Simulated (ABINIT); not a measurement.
# Rhodium (Fm-3m): electron-phonon coupling, part 5 of 5

Wanted: the coupling constant λ of Rhodium (Fm-3m) at ambient pressure.

ABINIT 10.8.3; DFT LDA, scalar-relativistic, plane waves, PseudoDojo norm-conserving pseudopotentials.

So far, electron-phonon coupling constant: step 10 (coupling on the Fermi surface) 0.520. Also logarithmic mean frequency weighted by the coupling (K): step 10 254. The relaxed cell has a = 3.757 Å (conventional setting).

The database entry behind the starting cell differs from later determinations by our own check (an axis about 0.2 % short against later determinations), so it need not match the best structure at ambient conditions.

### Step 11. Coupling on the Fermi surface

The same sum with Gaussians of 0.14 eV shows how far λ hangs on the way of summing.

The input, eph.abi:

```
# electron-phonon driver
optdriver 7
eph_task 1
getwfk_filepath "nscfo_WFK"
getddb_filepath "all_DDB"
getdvdb_filepath "all_DVDB"
ddb_ngqpt 4 4 4
eph_intmeth 1
eph_fsmear 0.005
eph_fsewin 0.15
symdynmat 0
dipdip 0
dipquad 0
quadquad 0
ph_ngqpt 12 12 12
ph_nqshift 1
ph_qshift 0.0 0.0 0.0
ph_intmeth 1
ph_smear 3.0 meV
ph_ndivsm 8
ph_nqpath 3
ph_qpath 
    0.0 0.0 0.0
    0.5 0.0 0.5
    0.625 0.25 0.625
prtphdos 0

# basis, mesh and filling
ecut 40.0
ngkpt 24 24 24
nshiftk 1
shiftk 0.0 0.0 0.0
istwfk *1
occopt 7
tsmear 0.01
nband 15
nstep 100
diemac 1000000.0
prtebands 0
prtgsr 0

# cell and atoms
acell 5.020191108 5.020191108 5.020191108
rprim 
    0.0 0.7071067812 0.7071067812
    0.7071067812 0.0 0.7071067812
    0.7071067812 0.7071067812 0.0
ntypat 1
znucl 45
natom 1
typat 1
xred 
    0.0 0.0 0.0
pp_dirpath "./pseudo"
pseudos "Rh.upf"
```

The run is started by

```sh
> OMP_NUM_THREADS=1 mpirun -n 8 abinit eph.abi > eph.log
```

eph.abo, the main output file:

```text
[banners, grids, parts of the stress and lines that vanish by symmetry left out]
- input  file    -> eph.abi
- output file    -> eph.abo
- root for input  files -> ephi
- root for output files -> epho

 Symmetries : space group Fm -3 m (#225); Bravais cF (face-center cubic)
================================================================================
 Values of the parameters that define the memory need of the present run
     intxc =       0    ionmov =       0      iscf =       7    lmnmax =       6
     lnmax =       6     mgfft =      30  mpssoang =       3    mqgrid =    3001
     natom =       1  nloc_mem =       1    nspden =       1   nspinor =       1
    nsppol =       1      nsym =      48    n1xccc =    2501    ntypat =       1
    occopt =       7   xclevel =       1
-    mband =          15        mffmem =           1         mkmem =          52
       mpw =        1106          nfft =       27000          nkpt =         413
================================================================================
================================================================================

--------------------------------------------------------------------------------
------------- Echo of variables that govern the present computation ------------
--------------------------------------------------------------------------------
-
- outvars: echo of selected default values
-   iomode0 =  0 , fftalg0 =312 , wfoptalg0 =  0
-
- outvars: echo of global parameters not present in the input file
-  max_nthreads =    1
-
 -outvars: echo values of preprocessed input variables --------
            acell      5.0201911080E+00  5.0201911080E+00  5.0201911080E+00 Bohr
              amu      1.02905500E+02
        ddb_ngqpt        4    4    4
           dipdip           0
          dipquad           0
             ecut      4.00000000E+01 Hartree
       eph_fsewin      1.50000000E-01 Hartree
       eph_fsmear      5.00000000E-03 Hartree
      eph_intmeth           1
-          fftalg         312
           istwfk        1    0    0    0    0    0    0    0    0    0
                         0    0    1    0    0    0    0    0    0    0
                         0    0    0    0    0    0    0    0    0    0
                         0    0    0    0    0    0    0    0    0    0
                         0    0    0    0    0    0    0    0    0    0
                       outvar_i_n : Printing only first  50 k-points.
              ixc       -1012
              kpt      0.00000000E+00  0.00000000E+00  0.00000000E+00
                       4.16666667E-02  0.00000000E+00  0.00000000E+00
                       8.33333333E-02  0.00000000E+00  0.00000000E+00
                       1.25000000E-01  0.00000000E+00  0.00000000E+00
                       [...]
                       outvar_i_n : Printing only first  50 k-points.
         kptrlatt       24    0    0      0   24    0      0    0   24
          kptrlen      1.20484587E+02
P           mkmem          52
            natom           1
            nband          15
            ngfft          30      30      30
             nkpt         413
            nstep         100
             nsym          48
           ntypat           1
              occ      2.000000  2.000000  2.000000  2.000000  2.000000  2.000000
                       2.000000  2.000000  1.000000  0.000000  0.000000  0.000000
                       0.000000  0.000000  0.000000
                       2.000000  2.000000  2.000000  2.000000  2.000000  2.000000
                       [...]
                       prtocc : prtvol=0, do not print more k-points.
           occopt           7
        optdriver           7
       ph_intmeth        1
        ph_ndivsm           8
         ph_ngqpt       12   12   12
        ph_nqpath           3
         ph_smear      1.10247967E-04 Hartree
        prtebands           0
           prtgsr           0
         prtphdos           0
         quadquad           0
            rprim      0.0000000000E+00  7.0710678120E-01  7.0710678120E-01
                       7.0710678120E-01  0.0000000000E+00  7.0710678120E-01
                       7.0710678120E-01  7.0710678120E-01  0.0000000000E+00
          spgroup         225
        symdynmat        0
           symrel      1  0  0   0  1  0   0  0  1      -1  0  0   0 -1  0   0  0 -1
                       0 -1  1   0 -1  0   1 -1  0       0  1 -1   0  1  0  -1  1  0
                      -1  0  0  -1  0  1  -1  1  0       1  0  0   1  0 -1   1 -1  0
                       0  1 -1   1  0 -1   0  0 -1       0 -1  1  -1  0  1   0  0  1
                       [...]
            typat      1
              wtk        0.00007    0.00058    0.00058    0.00058    0.00058    0.00058
                         0.00058    0.00058    0.00058    0.00058    0.00058    0.00058
                         0.00029    0.00043    0.00174    0.00174    0.00174    0.00174
                         0.00174    0.00174    0.00174    0.00174    0.00174    0.00174
                       [...]
                       outvars : Printing only first  50 k-points.
            znucl       45.00000

================================================================================

 chkinp: Checking input parameters for consistency.

================================================================================
== DATASET  1 ==================================================================
-   mpi_nproc: 8, omp_nthreads: 1 (-1 if OMP is not activated)

--- !DatasetInfo
iteration_state: {dtset: 1, }
dimensions: {natom: 1, nkpt: 413, mband: 15, nsppol: 1, nspinor: 1, nspden: 1, mpw: 1106, }
cutoff_energies: {ecut:  40.0, pawecutdg:  -1.0, }
electrons: {nelect:   1.70000000E+01, charge:   0.00000000E+00, occopt:   7.00000000E+00, tsmear:   1.00000000E-02, }
meta: {optdriver: 7, eph_task: 1, }
...

 mkfilename: getwfk from: nscfo_WFK

 mkfilename: getddb from: all_DDB

 mkfilename: getdvdb from: all_DVDB

- Reading GS states from WFK file: nscfo_WFK
- Reading DDB from file: all_DDB
- Reading DVDB from file: all_DVDB

  ==== Info on the Cryst% object ====
 Real(R)+Recip(G) space primitive vectors, cartesian coordinates (Bohr,Bohr^-1):
 R(1)=  0.0000000  3.5498112  3.5498112  G(1)= -0.1408526  0.1408526  0.1408526
 R(2)=  3.5498112  0.0000000  3.5498112  G(2)=  0.1408526 -0.1408526  0.1408526
 R(3)=  3.5498112  3.5498112  0.0000000  G(3)=  0.1408526  0.1408526 -0.1408526
 Unit cell volume ucvol=  8.9463473E+01 bohr^3
 Angles (23,13,12)=  6.00000000E+01  6.00000000E+01  6.00000000E+01 degrees
 Time-reversal symmetry is present
 Reduced atomic positions [iatom, xred, symbol]:
    1)    0.0000000  0.0000000  0.0000000  Rh

 DDB file with 8 blocks has been read.
- Cannot find dielectric tensor and Born effective charges in DDB file: all_DDB
 Values initialized with zeros.
- Cannot find quadrupole tensor in DDB file: all_DDB
 Values initialized with zeros.
       Homogeneous q point set in the B.Z.
 Grid q points  :       64
  1)   0.00000000E+00  0.00000000E+00  0.00000000E+00
  2)   2.50000000E-01  0.00000000E+00  0.00000000E+00
  3)   5.00000000E-01  0.00000000E+00  0.00000000E+00
  4)  -2.50000000E-01  0.00000000E+00  0.00000000E+00
  5)   0.00000000E+00  2.50000000E-01  0.00000000E+00
  6)   2.50000000E-01  2.50000000E-01  0.00000000E+00
  7)   5.00000000E-01  2.50000000E-01  0.00000000E+00
  8)  -2.50000000E-01  2.50000000E-01  0.00000000E+00
  9)   0.00000000E+00  5.00000000E-01  0.00000000E+00
 10)   2.50000000E-01  5.00000000E-01  0.00000000E+00
 11)   5.00000000E-01  5.00000000E-01  0.00000000E+00
 12)  -2.50000000E-01  5.00000000E-01  0.00000000E+00
 13)   0.00000000E+00 -2.50000000E-01  0.00000000E+00
 14)   2.50000000E-01 -2.50000000E-01  0.00000000E+00
[...]
58)   2.50000000E-01  5.00000000E-01 -2.50000000E-01
 59)   5.00000000E-01  5.00000000E-01 -2.50000000E-01
 60)  -2.50000000E-01  5.00000000E-01 -2.50000000E-01
 61)   0.00000000E+00 -2.50000000E-01 -2.50000000E-01
 62)   2.50000000E-01 -2.50000000E-01 -2.50000000E-01
 63)   5.00000000E-01 -2.50000000E-01 -2.50000000E-01
 64)  -2.50000000E-01 -2.50000000E-01 -2.50000000E-01

 The interatomic forces have been obtained

--- Pseudopotential description ------------------------------------------------
- pspini: atom type   1  psp file is ./pseudo/Rh.upf

   3.67083684E+02                                ecore*ucvol(ha*bohr**3)
--------------------------------------------------------------------------------

 Linear tetrahedron method.
 Mesh step:  10.0 (meV) with npts: 11974
 From emin: -68.2 to emax:  51.5 (eV)
 Number of k-points in the IBZ: 413
 Fermi level:   1.68446888E+01 (eV)
 Total electron DOS at Fermi level in states/eV:   1.20905862E+00
 Total number of electrons at eF:   17.0

- Writing electron DOS to file: epho_EDOS

 ==== Fermi surface info ====
 FS integration done with gaussian method and broadening:  0.1 (meV)
 Total number of k-points in the full mesh: 13824
 For spin: 1
    Number of BZ k-points close to the Fermi surface: 13824 [100.0 %]
    Maximum number of bands crossing the Fermi level: 5
    min band: 6
    Max band: 10

 q-point =    0.000000E+00    0.000000E+00    0.000000E+00
 Mode number    Frequency (Ha)  Linewidth (Ha)  Lambda(q,n)
    1        0.000000E+00    0.000000E+00    0.000000E+00
    2        0.000000E+00    0.000000E+00    0.000000E+00
    3        0.000000E+00    0.000000E+00    0.000000E+00

 q-point =    2.500000E-01    0.000000E+00    0.000000E+00
 Mode number    Frequency (Ha)  Linewidth (Ha)  Lambda(q,n)
    1        4.782095E-04    4.205799E-06    1.779361E-01
    2        4.782095E-04    4.205790E-06    1.779358E-01
    3        9.574696E-04    7.712530E-06    8.139524E-02

 q-point =    5.000000E-01    0.000000E+00    0.000000E+00
 Mode number    Frequency (Ha)  Linewidth (Ha)  Lambda(q,n)
    1        6.710757E-04    5.872511E-06    1.261633E-01
    2        6.710757E-04    5.872500E-06    1.261630E-01
    3        1.171909E-03    8.466116E-06    5.964146E-02

 q-point =    2.500000E-01    2.500000E-01    0.000000E+00
 Mode number    Frequency (Ha)  Linewidth (Ha)  Lambda(q,n)
    1        6.515613E-04    5.504901E-06    1.254559E-01
    2        6.515613E-04    5.504901E-06    1.254559E-01
    3        9.998311E-04    4.952918E-06    4.793579E-02

 q-point =    5.000000E-01    2.500000E-01    0.000000E+00
 Mode number    Frequency (Ha)  Linewidth (Ha)  Lambda(q,n)
    1        7.855797E-04    8.129737E-06    1.274524E-01
    2        8.636338E-04    1.659530E-05    2.152672E-01
[...]
q-point =   -2.500000E-01    2.500000E-01    0.000000E+00
 Mode number    Frequency (Ha)  Linewidth (Ha)  Lambda(q,n)
[...]
3        1.083711E-03    1.127533E-05    9.288690E-02

 q-point =    5.000000E-01    5.000000E-01    0.000000E+00
 Mode number    Frequency (Ha)  Linewidth (Ha)  Lambda(q,n)
    1        8.894462E-04    1.515930E-05    1.853924E-01
    2        8.894462E-04    1.515930E-05    1.853924E-01
    3        1.130076E-03    2.329220E-05    1.764604E-01

 q-point =   -2.500000E-01    5.000000E-01    2.500000E-01
 Mode number    Frequency (Ha)  Linewidth (Ha)  Lambda(q,n)
    1        8.948668E-04    1.387808E-05    1.676736E-01
    2        9.819643E-04    1.311647E-05    1.316066E-01
    3        9.819643E-04    1.311645E-05    1.316064E-01

 lambda=   0.4282

== END DATASET(S) ==============================================================
================================================================================

 -outvars: echo values of variables after computation
            acell      5.0201911080E+00  5.0201911080E+00  5.0201911080E+00 Bohr
           etotal      0.0000000000E+00
            fcart      0.0000000000E+00  0.0000000000E+00  0.0000000000E+00
           strten      0.0000000000E+00  0.0000000000E+00  0.0000000000E+00
================================================================================
```

Elapsed: 1.8 min, on 8 MPI ranks of Arm Neoverse V2, shared host.

Numbers from this step:

```
electron-phonon coupling constant                   : 0.4282
logarithmic mean frequency weighted by the coupling : 254.3 K
```

Couplings of single modes at the solved wavevectors; frequencies and widths converted from Hartree. Mode couplings:

```
 q (fractions)  mode  frequency (cm⁻¹)  lambda  linewidth (GHz)
      0.25 0 0     1               105  0.1779            27.67
      0.25 0 0     2               105  0.1779            27.67
      0.25 0 0     3             210.1  0.0814            50.75
       0.5 0 0     1             147.3  0.1262            38.64
       0.5 0 0     2             147.3  0.1262            38.64
       0.5 0 0     3             257.2  0.0596             55.7
   0.25 0.25 0     1               143  0.1255            36.22
   0.25 0.25 0     2               143  0.1255            36.22
   0.25 0.25 0     3             219.4  0.0479            32.59
    0.5 0.25 0     1             172.4  0.1275            53.49
    0.5 0.25 0     2             189.5  0.2153            109.2
    0.5 0.25 0     3               240  0.0994            80.84
  -0.25 0.25 0     1             148.5   0.187            58.22
  -0.25 0.25 0     2             180.8  0.2225            102.7
  -0.25 0.25 0     3             237.8  0.0929            74.19
     0.5 0.5 0     1             195.2  0.1854            99.74
     0.5 0.5 0     2             195.2  0.1854            99.74
     0.5 0.5 0     3               248  0.1765            153.3
-0.25 0.5 0.25     1             196.4  0.1677            91.31
-0.25 0.5 0.25     2             215.5  0.1316             86.3
-0.25 0.5 0.25     3             215.5  0.1316             86.3
```

ω_log is not in the output file: it is worked out here from the mode couplings with the weights of the stars. The run also writes an interpolated α²F; it is smeared by 3 meV, which distorts soft spectra, and is not used here.

λ sums to 0.43 on the q mesh, where the acoustic modes at Γ count as zero, against 0.52 by tetrahedra; the strongest single coupling, 0.22, is that of mode 2 at q = (-0.25 0.25 0).

### Step 12. Coupling on the Fermi surface

The same sum with Gaussians of 0.27 eV shows how far λ hangs on the way of summing.

eph.abi: that of step 11 with these lines changed.

```diff
@@ -8,3 +8,3 @@
 eph_intmeth 1
-eph_fsmear 0.005
+eph_fsmear 0.01
 eph_fsewin 0.15
```

eph.abo, the main output file:

```text
[banners, grids, parts of the stress and lines that vanish by symmetry left out]
- input  file    -> eph.abi
- output file    -> eph.abo
- root for input  files -> ephi
[...]
Symmetries : space group Fm -3 m (#225); Bravais cF (face-center cubic)
[...]
mpw =        1106          nfft =       27000          nkpt =         413
[...]
== DATASET  1 ==================================================================
[...]
cutoff_energies: {ecut:  40.0, pawecutdg:  -1.0, }
[...]
Total number of k-points in the full mesh: 13824
[...]
lambda=   0.4408
[...]
fcart      0.0000000000E+00  0.0000000000E+00  0.0000000000E+00
           strten      0.0000000000E+00  0.0000000000E+00  0.0000000000E+00
================================================================================

[key lines of the parts left out:]
Fermi level:   1.68446888E+01 (eV)
```

It took 1.8 min on 8 MPI ranks; 14 min of CPU time.

Read from the output:

```
electron-phonon coupling constant                   : 0.4408
logarithmic mean frequency weighted by the coupling : 255.9 K
```

Couplings of single modes at the solved wavevectors; frequencies and widths converted from Hartree. Mode couplings:

```
 q (fractions)  mode  frequency (cm⁻¹)  lambda  linewidth (GHz)
      0.25 0 0     1               105  0.1718            26.73
      0.25 0 0     2               105  0.1718            26.73
      0.25 0 0     3             210.1  0.0786            49.01
       0.5 0 0     1             147.3  0.1511            46.29
       0.5 0 0     2             147.3  0.1511            46.29
       0.5 0 0     3             257.2  0.0805            75.18
   0.25 0.25 0     1               143  0.1268             36.6
   0.25 0.25 0     2               143  0.1268             36.6
   0.25 0.25 0     3             219.4   0.054            36.69
    0.5 0.25 0     1             172.4  0.1442            60.53
    0.5 0.25 0     2             189.5  0.2118            107.4
    0.5 0.25 0     3               240  0.1102            89.62
  -0.25 0.25 0     1             148.5  0.1819            56.63
  -0.25 0.25 0     2             180.8  0.1899            87.63
  -0.25 0.25 0     3             237.8  0.0907            72.42
     0.5 0.5 0     1             195.2  0.1803               97
     0.5 0.5 0     2             195.2  0.1803               97
     0.5 0.5 0     3               248  0.1448            125.7
-0.25 0.5 0.25     1             196.4  0.2028            110.4
-0.25 0.5 0.25     2             215.5  0.1652            108.3
-0.25 0.5 0.25     3             215.5  0.1652            108.3
```

ω_log is not in the output file: it is worked out here from the mode couplings with the weights of the stars. The run also writes an interpolated α²F; it is smeared by 3 meV, which distorts soft spectra, and is not used here.

λ sums to 0.44 on the q mesh, where the acoustic modes at Γ count as zero, against 0.52 by tetrahedra; the strongest single coupling, 0.21, is that of mode 2 at q = (0.5 0.25 0).

### Step 13. The ways of summing compared

On a dense enough mesh, tetrahedra and narrow Gaussians give the same coupling.

λ by way of summing:

```csv
Fermi-surface sums,lambda (q mesh),ω_log (K),CPU time (s)
tetrahedra,0.5201,253.7,524.4
Gaussian 0.005 Ha,0.4282,254.3,870
Gaussian 0.01 Ha,0.4408,255.9,867.5
```

An estimate of Tc was made after this but is left out: it hangs exponentially on λ, which these sums or this cell don't settle.

On the q mesh λ spans 0.43 to 0.52, the two Gaussian sums agreeing with each other and not with the tetrahedra, so it is not settled.

### Step 14. Results

```json
{
  "space group after relaxation": "Fm-3m",
  "volume per atom": "13.3 Å³",
  "q mesh": "4×4×4",
  "lowest mode on the q mesh (acoustic ones at the zone centre apart)": "105.1 cm⁻¹",
  "zero-point energy per atom": "34.6 meV",
  "heat capacity at 300 K": "23.3 J/(mol atoms K)",
  "vibrational entropy at 300 K": "29.5 J/(mol atoms K)",
  "electron-phonon coupling constant": "0.520",
  "logarithmic mean frequency weighted by the coupling": "253.7 K",
  "density of states at the Fermi level": "1.21 states/eV/cell",
  "imaginary modes on the q mesh": "none"
}
```

What this shows: These meshes don't fix the electron-phonon coupling of Rhodium (Fm-3m): λ on the q mesh runs from 0.43 to 0.52 with the way of summing. Rhodium (Fm-3m) is dynamically stable on the 4×4×4 mesh; its spectrum reaches 257 cm⁻¹. The base run prints -1.3 GPa, mostly the error of a finite basis; the relaxation, with a smoothed and higher cutoff, had brought the cell to rest. These are harmonic frequencies at zero temperature: anharmonic shifts and linewidths and thermal expansion are left out. In a metal the frequencies hang on the k mesh and the smearing, most of all near Kohn anomalies.

[Host names and launcher messages were left out of these logs when they were recorded.]

[Logs are printed without paths, hosts, clocks, repeated set-up lines and the standing remarks that a program may print on its own settings, such as how far it seeks lower states.]

[Hosts, paths, dates, database ids (printed as entryN), source tags and the programs' standing remarks are cut or masked in the printed files.]
